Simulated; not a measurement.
# The (100) face of bcc Ta (8-atom slab): surface electronic structure, part 3 of 3

Aim: the bands that angle-resolved photoemission would see on the (100) face of bcc Ta (8-atom slab), and the vacuum level. Spin–orbit coupling is left out of the bands unless a step names it.

DFT, PBEsol, plane-wave PAW, scalar-relativistic; PAW set soft_1.

So far, work function, upper face (eV): step 2 (relaxing the atoms) 3.87; step 3 (bands by layer) 3.86.

## (4) Z+1 stand-in on atom 1

System of this step: Ta31W. The cell holds 32 atoms: 1 W and 31 Ta. Its edges and angles: a = 6.605 Å, b = 6.605 Å, c = 24.559 Å, α = 90.0°, β = 90.0°, γ = 90.0°. It derives from Ta. Regions: L1, 4 atoms (1 W and 3 Ta); L2, 4 atoms (4 Ta); L3, 4 atoms (4 Ta); mid, 8 atoms (8 Ta); rest, 12 atoms (12 Ta). Vacuum lies along c.

An atom with a screened core hole acts much like the next element, so total energies with that element on different sites give core-level shifts. The cell is repeated 2×2×1 to part the stand-in from its images.

File input.yaml:

```yaml
crystal:
  lattice:
    - [6.60512, 0.0, 0.0]
    - [0.0, 6.60512, 0.0]
    - [0.0, 0.0, 24.55896]
  atoms:
    - { symbol: W, position: [0.5, 0.5, 0.7256981381] }
    - { symbol: Ta, position: [0.5, 1.0, 0.7256981381] }
    - { symbol: Ta, position: [1.0, 0.5, 0.7256981381] }
    - { symbol: Ta, position: [1.0, 1.0, 0.7256981381] }
    - { symbol: Ta, position: [0.25, 0.25, 0.6679971872] }
    - { symbol: Ta, position: [0.25, 0.75, 0.6679971872] }
    - { symbol: Ta, position: [0.75, 0.25, 0.6679971872] }
    - { symbol: Ta, position: [0.75, 0.75, 0.6679971872] }
    - { symbol: Ta, position: [0.5, 0.5, 0.6014566311] }
    - { symbol: Ta, position: [0.5, 1.0, 0.6014566311] }
    - { symbol: Ta, position: [1.0, 0.5, 0.6014566311] }
    - { symbol: Ta, position: [1.0, 1.0, 0.6014566311] }
    - { symbol: Ta, position: [0.25, 0.25, 0.533618687] }
    - { symbol: Ta, position: [0.25, 0.75, 0.533618687] }
    - { symbol: Ta, position: [0.75, 0.25, 0.533618687] }
    - { symbol: Ta, position: [0.75, 0.75, 0.533618687] }
    - { symbol: Ta, position: [0.5, 0.5, 0.466381313] }
    - { symbol: Ta, position: [0.5, 1.0, 0.466381313] }
    - { symbol: Ta, position: [1.0, 0.5, 0.466381313] }
    - { symbol: Ta, position: [1.0, 1.0, 0.466381313] }
    - { symbol: Ta, position: [0.25, 0.25, 0.3985433689] }
    - { symbol: Ta, position: [0.25, 0.75, 0.3985433689] }
    - { symbol: Ta, position: [0.75, 0.25, 0.3985433689] }
    - { symbol: Ta, position: [0.75, 0.75, 0.3985433689] }
    - { symbol: Ta, position: [0.5, 0.5, 0.3320028128] }
    - { symbol: Ta, position: [0.5, 1.0, 0.3320028128] }
    - { symbol: Ta, position: [1.0, 0.5, 0.3320028128] }
    - { symbol: Ta, position: [1.0, 1.0, 0.3320028128] }
    - { symbol: Ta, position: [0.25, 0.25, 0.2743018619] }
    - { symbol: Ta, position: [0.25, 0.75, 0.2743018619] }
    - { symbol: Ta, position: [0.75, 0.25, 0.2743018619] }
    - { symbol: Ta, position: [0.75, 0.75, 0.2743018619] }
kpoints:
  mp_grid: { grid: [6, 6, 1] }
scf:
  occupations: { method: fermi_dirac, width: 0.05 }
  n_extra_bands: 10
hamiltonian:
  xc: pbesol
  pseudopotentials: { kind: paw, paw: { folder: soft_1 }, xc_functional: pbe }
output:
  forces: true
  write_potential: true
  volumetric_format: []
efield:
  axis: 3
  dipole_correction: true
```

Command:

```sh
> dft run input.yaml --threads 8 --pin off --max-ram 22528MiB --backend cpu --events-out ev --progress --plain --runs-dir out
```

Numbers of over 12 decimals in the logs are rounded to 6 here.

Output:

```text
[...]
Crystal: 32 atoms, lattice volume = 1071.449 Å³
Basis set: ecut = 420 eV, 20883 PW (Γ), exchange–correlation on 90×90×360 points (8 copies of the dense FFT grid, shifted against one another)
Bands: 219, of which v1, the nominal top of the filled ones, is band 209 counted from 1 (208 counted from 0)
Symmetry: 8 space group operations
[...]
k-points: 10 of 36
[...]
SCF iter   1: F=—  HF=-314297.272940 eV  |F-HF|=—  |Δ(HF+E_count)|=         —  Δρ=4.94e-2  dr2=3.94e2  ethr=3.10e-3  p=0.000 e·Å  D=4.05e-8 V/Å  ΔV_dip=-0.00 eV  dr2_dipole=1.26e0  V_vac-E_F(+/−)=8.09/8.09 eV  ⟨swp⟩=9.9  Hψ=10947  notcnv=0
efield: sawtooth ramp at fractional position 0.9500 (placed from the atoms, in the widest stretch of the axis that holds none; the zero of the levels goes with the place), width 0.1000; the density the first Hamiltonian is built on has a dipole p = 0.000 e·Å; the dipole correction subtracts the counter field D = 4.05e-8 V/Å, which shifts the + side's vacuum level by -0.00 eV against the − side's; the planar-averaged density in the ramp window peaks in size at 3.6e-5 e/Å³
[...]
SCF iter   2: F=—  HF=-314359.916608 eV  |F-HF|=—  |Δ(HF+E_count)|=    6.26e1  Δρ=1.13e-1  dr2=4.80e3  ethr=3.10e-3  p=0.011 e·Å  D=1.80e-3 V/Å  ΔV_dip=-0.04 eV  dr2_dipole=2.53e0  V_vac-E_F(+/−)=-1.96/-1.91 eV  ⟨swp⟩=20.8  Hψ=24368  notcnv=0  recentre
[...]
SCF iter  14: F=-314271.524087 eV  HF=-314271.524087 eV  |F-HF|=3.55e-9  |Δ(HF+E_count)|=   6.14e-8  Δρ=6.56e-7  dr2=1.20e-8  ethr=2.40e-11  p=-0.015 e·Å  D=-2.45e-3 V/Å  ΔV_dip=0.06 eV  dr2_dipole=5.08e-9  V_vac-E_F(+/−)=3.92/3.86 eV  ⟨swp⟩=26.3  Hψ=31743  notcnv=0
WARN: efield: at this solve's end the planar-averaged density reaches 5.50e-5 e/Å³ inside the ramp window [0.9093, 0.0907] (bound 1e-5 e/Å³); the window's nearer edge stands 4.51 Å from this solve's nearest atom along the axis. Its work functions, free energy, forces, stress, dipole, levels and responses can be off, and this figure does not tell by how much. A short vacuum, a low `basis.ecutwfc` or `basis.ecutrho_ratio` and negative occupations (`scf.occupations.method`) can put density there. See the manual's quickstart, § The vacuum guard
SCF 1 converged in 14 iterations: F = -314271.524087 eV  dr2 = 1.20e-8
[...]
SCF converged after 14 iterations
Free energy (F): -314271.524087 eV
[...]
Internal energy: -314271.256483 eV  (E = F + TS)
E sigma→0 (E₀):  -314271.390285 eV
Entropy (-TS):   -0.267604 eV (-8.363 meV/atom)
Fermi energy:    8.261123 eV
Dipole field:    D = -0.002409 V/Å  (p = -0.014262 e·Å, saw-weighted, corrected)
Work function:   Φ+ = 3.9218 eV   Φ− = 3.8626 eV
Levels:          The Fermi level and band energies are counted from a zero that moves with the ramp; work functions are not
Vacuum region:   at the solve's end the planar-averaged density reaches 5.50e-5 e/Å³ inside the ramp window [0.9093, 0.0907] (bound 1e-5 e/Å³)
[...]
--- Forces (eV/Å), atoms counted from 1 ---
  atom   1  W     -0.00000000    -0.00000000    -1.62161360
  atom   2  Ta    -0.00000000    -0.00000000    -0.12024652
  atom   3  Ta    -0.00000000     0.00000000    -0.12024652
  atom   4  Ta     0.00000000     0.00000000     0.03368630
  atom   5  Ta     0.35249543     0.35249543     0.42061900
  atom   6  Ta     0.35249543    -0.35249543     0.42061900
  atom   7  Ta    -0.35249543     0.35249543     0.42061900
  atom   8  Ta    -0.35249543    -0.35249543     0.42061900
  atom   9  Ta    -0.00000000     0.00000000    -0.13038957
  atom  10  Ta     0.00000000     0.00000000     0.05019909
  atom  11  Ta     0.00000000    -0.00000000     0.05019909
  atom  12  Ta    -0.00000000     0.00000000    -0.12042144
  atom  13  Ta     0.00952399     0.00952399    -0.46929985
  atom  14  Ta     0.00952399    -0.00952399    -0.46929985
  atom  15  Ta    -0.00952399     0.00952399    -0.46929985
  atom  16  Ta    -0.00952399    -0.00952399    -0.46929985
  atom  17  Ta     0.00000000    -0.00000000     0.55456624
  atom  18  Ta     0.00000000     0.00000000     0.52478958
  atom  19  Ta     0.00000000    -0.00000000     0.52478958
  atom  20  Ta     0.00000000    -0.00000000     0.54299737
  atom  21  Ta     0.00477732     0.00477732     0.01509519
  atom  22  Ta     0.00477732    -0.00477732     0.01509519
  atom  23  Ta    -0.00477732     0.00477732     0.01509519
  atom  24  Ta    -0.00477732    -0.00477732     0.01509519
  atom  25  Ta    -0.00000000     0.00000000    -0.04078790
  atom  26  Ta    -0.00000000     0.00000000    -0.04693808
  atom  27  Ta    -0.00000000    -0.00000000    -0.04693808
  atom  28  Ta    -0.00000000     0.00000000    -0.04305160
  atom  29  Ta    -0.00095042    -0.00095042     0.03593037
  atom  30  Ta    -0.00095042     0.00095042     0.03593037
  atom  31  Ta     0.00095042    -0.00095042     0.03593037
  atom  32  Ta     0.00095042     0.00095042     0.03593037
  max |Σ_I F_I| component: 2.72e-5 eV/Å
--- Band table (eV; the first three rows and the last of 10) ---
  k-point 0: bands = [... 205 lower, 8.8557, 8.8557, 8.8733, 8.8733, 8.9271, 8.9271, 8.9540, 8.9833, ... 6 higher]
  k-point 1: bands = [... 205 lower, 8.6382, 8.6522, 8.7023, 8.7178, 8.7863, 8.7945, 8.8409, 8.8541, ... 6 higher]
  k-point 2: bands = [... 205 lower, 8.2181, 8.2199, 8.2487, 8.3117, 8.3258, 8.5087, 8.5473, 8.7133, ... 6 higher]
  k-point 9: bands = [... 205 lower, 7.4973, 7.4973, 7.5046, 7.6934, 7.7162, 7.7338, 7.7338, 7.9490, ... 6 higher]
```

Run time: 1.8 min. Hardware: 8 threads of Intel Xeon at 2.80GHz (Skylake/Cascade Lake), shared host; peak memory 8 GiB.

Numbers from this step:

* free energy: -314271.5241 eV
* energy at zero smearing: -314271.3903 eV
* smearing term TS: 0.2676 eV
* Fermi energy: 8.261 eV
* symmetry operations: 8

## (5) Z+1 stand-in on atom 5

System of this step: Ta31W. The cell holds 32 atoms: 31 Ta and 1 W. Its edges and angles: a = 6.605 Å, b = 6.605 Å, c = 24.559 Å, α = 90.0°, β = 90.0°, γ = 90.0°. It derives from Ta. Regions: L1, 4 atoms (4 Ta); L2, 4 atoms (1 W and 3 Ta); L3, 4 atoms (4 Ta); mid, 8 atoms (8 Ta); rest, 12 atoms (12 Ta). Vacuum lies along c.

The same swap on atom 5.

Edit input.yaml of step 4 so:

```diff
@@ -6,3 +6,3 @@
   atoms:
-    - { symbol: W, position: [0.5, 0.5, 0.7256981381] }
+    - { symbol: Ta, position: [0.5, 0.5, 0.7256981381] }
     - { symbol: Ta, position: [0.5, 1.0, 0.7256981381] }
@@ -10,3 +10,3 @@
     - { symbol: Ta, position: [1.0, 1.0, 0.7256981381] }
-    - { symbol: Ta, position: [0.25, 0.25, 0.6679971872] }
+    - { symbol: W, position: [0.25, 0.25, 0.6679971872] }
     - { symbol: Ta, position: [0.25, 0.75, 0.6679971872] }
```

Output:

```text
[...]
Crystal: 32 atoms, lattice volume = 1071.449 Å³
Basis set: ecut = 420 eV, 20883 PW (Γ), exchange–correlation on 90×90×360 points (8 copies of the dense FFT grid, shifted against one another)
Bands: 219, of which v1, the nominal top of the filled ones, is band 209 counted from 1 (208 counted from 0)
Symmetry: 8 space group operations
[...]
k-point 0: bands = [... 205 lower, 8.7984, 8.7984, 8.9073, 8.9073, 8.9400, 8.9717, 8.9717, 8.9766, ... 6 higher]
  k-point 1: bands = [... 205 lower, 8.5966, 8.6417, 8.7186, 8.7294, 8.8104, 8.8210, 8.8619, 8.8727, ... 6 higher]
  k-point 2: bands = [... 205 lower, 8.2340, 8.2365, 8.2679, 8.3271, 8.3384, 8.5370, 8.5650, 8.7424, ... 6 higher]
  k-point 9: bands = [... 205 lower, 7.5106, 7.5210, 7.5229, 7.7248, 7.7261, 7.7464, 7.7464, 8.0240, ... 6 higher]
[key lines of the parts left out:]
SCF converged after 13 iterations
Free energy (F): -314272.330638 eV
Fermi energy:    8.277782 eV
Dipole field:    D = -0.000360 V/Å  (p = -0.002134 e·Å, saw-weighted, corrected)
Work function:   Φ+ = 3.8717 eV   Φ− = 3.8629 eV
```

Elapsed: 1.8 min, on 8 threads; peak memory 8.1 GiB.

Numbers from this step:

* free energy: -314272.3306 eV
* energy at zero smearing: -314272.1978 eV
* smearing term TS: 0.2656 eV
* Fermi energy: 8.278 eV

## (6) Z+1 stand-in on atom 9

System of this step: Ta31W. The cell holds 32 atoms: 31 Ta and 1 W. Cell: a = 6.605 Å, b = 6.605 Å, c = 24.559 Å, α = 90.0°, β = 90.0°, γ = 90.0°. It derives from Ta. Regions: L1, 4 atoms (4 Ta); L2, 4 atoms (4 Ta); L3, 4 atoms (1 W and 3 Ta); mid, 8 atoms (8 Ta); rest, 12 atoms (12 Ta). Vacuum lies along c.

The same swap on atom 9.

Edit input.yaml of step 5 so:

```diff
@@ -10,3 +10,3 @@
     - { symbol: Ta, position: [1.0, 1.0, 0.7256981381] }
-    - { symbol: W, position: [0.25, 0.25, 0.6679971872] }
+    - { symbol: Ta, position: [0.25, 0.25, 0.6679971872] }
     - { symbol: Ta, position: [0.25, 0.75, 0.6679971872] }
@@ -14,3 +14,3 @@
     - { symbol: Ta, position: [0.75, 0.75, 0.6679971872] }
-    - { symbol: Ta, position: [0.5, 0.5, 0.6014566311] }
+    - { symbol: W, position: [0.5, 0.5, 0.6014566311] }
     - { symbol: Ta, position: [0.5, 1.0, 0.6014566311] }
```

Output:

```text
[...]
Crystal: 32 atoms, lattice volume = 1071.449 Å³
Basis set: ecut = 420 eV, 20883 PW (Γ), exchange–correlation on 90×90×360 points (8 copies of the dense FFT grid, shifted against one another)
Bands: 219, of which v1, the nominal top of the filled ones, is band 209 counted from 1 (208 counted from 0)
Symmetry: 8 space group operations
[...]
k-point 0: bands = [... 205 lower, 8.7327, 8.7649, 8.9121, 8.9121, 8.9677, 8.9703, 8.9810, 8.9810, ... 6 higher]
  k-point 1: bands = [... 205 lower, 8.6095, 8.6153, 8.7278, 8.7445, 8.7952, 8.7992, 8.8417, 8.8816, ... 6 higher]
  k-point 2: bands = [... 205 lower, 8.2363, 8.2364, 8.3000, 8.3275, 8.3288, 8.5239, 8.5701, 8.7551, ... 6 higher]
  k-point 9: bands = [... 205 lower, 7.4813, 7.5219, 7.5250, 7.6781, 7.7522, 7.7632, 7.7632, 7.9930, ... 6 higher]
[key lines of the parts left out:]
SCF converged after 13 iterations
Free energy (F): -314272.187585 eV
Fermi energy:    8.280401 eV
Dipole field:    D = 0.001079 V/Å  (p = 0.006388 e·Å, saw-weighted, corrected)
Work function:   Φ+ = 3.8394 eV   Φ− = 3.8659 eV
```

The job ended after 2 min (8 threads; peak memory 8 GiB; 12 min of CPU time).

This step gave:

```yaml
free_energy: -314272.1876 eV
energy_at_zero_smearing: -314272.0588 eV
smearing_term_ts: 0.2576 eV
fermi_energy: 8.280 eV
```

## (7) Z+1 stand-in on atom 13

System of this step: Ta31W. The cell holds 32 atoms: 31 Ta and 1 W. Cell: a = 6.605 Å, b = 6.605 Å, c = 24.559 Å, α = 90.0°, β = 90.0°, γ = 90.0°. It derives from Ta. Regions: L1, 4 atoms (4 Ta); L2, 4 atoms (4 Ta); L3, 4 atoms (4 Ta); mid, 8 atoms (1 W and 7 Ta); rest, 12 atoms (12 Ta). Vacuum lies along c.

The same swap on atom 13.

Edit input.yaml of step 6 so:

```diff
@@ -14,3 +14,3 @@
     - { symbol: Ta, position: [0.75, 0.75, 0.6679971872] }
-    - { symbol: W, position: [0.5, 0.5, 0.6014566311] }
+    - { symbol: Ta, position: [0.5, 0.5, 0.6014566311] }
     - { symbol: Ta, position: [0.5, 1.0, 0.6014566311] }
@@ -18,3 +18,3 @@
     - { symbol: Ta, position: [1.0, 1.0, 0.6014566311] }
-    - { symbol: Ta, position: [0.25, 0.25, 0.533618687] }
+    - { symbol: W, position: [0.25, 0.25, 0.533618687] }
     - { symbol: Ta, position: [0.25, 0.75, 0.533618687] }
```

Output:

```text
[...]
Crystal: 32 atoms, lattice volume = 1071.449 Å³
Basis set: ecut = 420 eV, 20883 PW (Γ), exchange–correlation on 90×90×360 points (8 copies of the dense FFT grid, shifted against one another)
Bands: 219, of which v1, the nominal top of the filled ones, is band 209 counted from 1 (208 counted from 0)
Symmetry: 8 space group operations
[...]
k-point 0: bands = [... 205 lower, 8.7898, 8.7898, 8.9024, 8.9024, 8.9493, 8.9741, 8.9741, 8.9942, ... 6 higher]
  k-point 1: bands = [... 205 lower, 8.6484, 8.6498, 8.7035, 8.7261, 8.7823, 8.7887, 8.7995, 8.8665, ... 6 higher]
  k-point 2: bands = [... 205 lower, 8.2204, 8.2295, 8.2679, 8.3141, 8.3485, 8.5370, 8.5803, 8.7123, ... 6 higher]
  k-point 9: bands = [... 205 lower, 7.4829, 7.5111, 7.5163, 7.7159, 7.7539, 7.7539, 7.7583, 7.9889, ... 6 higher]
[key lines of the parts left out:]
SCF converged after 13 iterations
Free energy (F): -314272.345430 eV
Fermi energy:    8.272796 eV
Dipole field:    D = 0.000218 V/Å  (p = 0.001293 e·Å, saw-weighted, corrected)
Work function:   Φ+ = 3.8577 eV   Φ− = 3.8630 eV
```

Wall time 1.7 min (8 threads); peak memory 7.9 GiB; 11 min of CPU time.

This step gave:

```
free energy             : -314272.3454 eV
energy at zero smearing : -314272.2240 eV
smearing term TS        : 0.2429 eV
Fermi energy            : 8.273 eV
```

## (8) Shifts from the Z+1 runs

An atom with a screened core hole acts like the next element, so the difference of two such total energies is the shift between the two sites; positive is more bound. Shifts count from the last listed atom of each element.

| atom | region | replaced by | shell meant | free energy (eV) | shift (eV) |
| --- | --- | --- | --- | --- | --- |
| Ta1 | layer 1 | W | 4f | -314271.524 | +0.82 |
| Ta5 | layer 2 | W | 4f | -314272.331 | +0.01 |
| Ta9 | layer 3 | W | 4f | -314272.188 | +0.16 |
| Ta13 | middle | W | 4f | -314272.345 | +0.00 |

The stand-in's nearest image is 6.6 Å away. The method gives no absolute levels and the same shift for every shell of an atom.

## (9) What came out

```
work function                                                                 : 3.86 eV
states held at the top                                                        : 0.02 eV at Γ (49 % on each face); 0.05 eV at Γ (48 % on each face); 0.51 eV at Γ (41 % on each face)
Ta 5d centre of the filled part above −10 eV, from the plotted curve, middle  : -1.72 eV
Ta 5d centre of the filled part above −10 eV, from the plotted curve, layer 1 : -1.74 eV
Ta 5d centre of the filled part above −10 eV, from the plotted curve, layer 3 : -1.92 eV
Ta core shifts among the listed atoms, from the last listed one               : +0.00 to +0.82 eV
```

In words: The Fermi level of the (100) face of bcc Ta (8-atom slab) lies 3.86 eV below the vacuum. 3 levels of weight over 0.3 between −3.0 and 2.1 eV at the labelled points keep to the outer layers (over 36 % in the top region, under 6 % in the middle), as surface states do (in so thin a slab a quantum-well level with a node in the middle can look the same); of these the nearest to the zero is at 0.02 eV (Γ). Core shifts by the Z+1 route: Ta +0.00 to +0.82 eV. Among the sites run, the most bound Ta 4f level is that of Ta1 (layer 1), bonded to 9 Ta; the least bound, 0.82 eV shallower, that of Ta13 (middle), bonded to 14 Ta. At 21.2 eV the valence spectrum has its highest listed peaks within 9.15 eV at 0.9 eV (Ta 5d), 1.6 eV (Ta 5d) and 3.0 eV (Ta 5d). At 1486.7 eV the valence spectrum has its highest listed peaks within 9.15 eV at 0.5 eV (Ta 5d), 0.9 eV (Ta 5d), 1.6 eV (Ta 5d) and 3.0 eV (Ta 5d). The shell named is the one with most of the intensity, cross sections included, not always the one with most states there. In the main run, from 1486.7 eV towards hard X-rays the Ta 6s share grows by 11 points, as its cross section falls more slowly with photon energy than those of the shells it gains on. Small or evenly spaced maxima in the DOS and spectra can be ripples of the k-mesh or the slab's few quantum-well levels. Spin–orbit coupling is left out, which matters for the heavy atoms here. The slab's own atoms span 11.1 Å, so bulk bands appear as a few quantum-well levels, and states of the two faces can mix. The program warns of density or levels in the vacuum in some of these runs, so vacuum levels and energy differences can be a little off.

[Logs are printed without paths, hosts, clocks, repeated set-up lines and the standing remarks that a program may print on its own settings, such as how far it seeks lower states.]

[Hosts, paths, dates, database ids (printed as entryN), source tags and the programs' standing remarks are cut or masked in the printed files.]

[Maps of the electrostatic potential energy from the program leave out the sawtooth potential of an applied field or a dipole correction, so their vacuum need not be flat; work functions include it.]
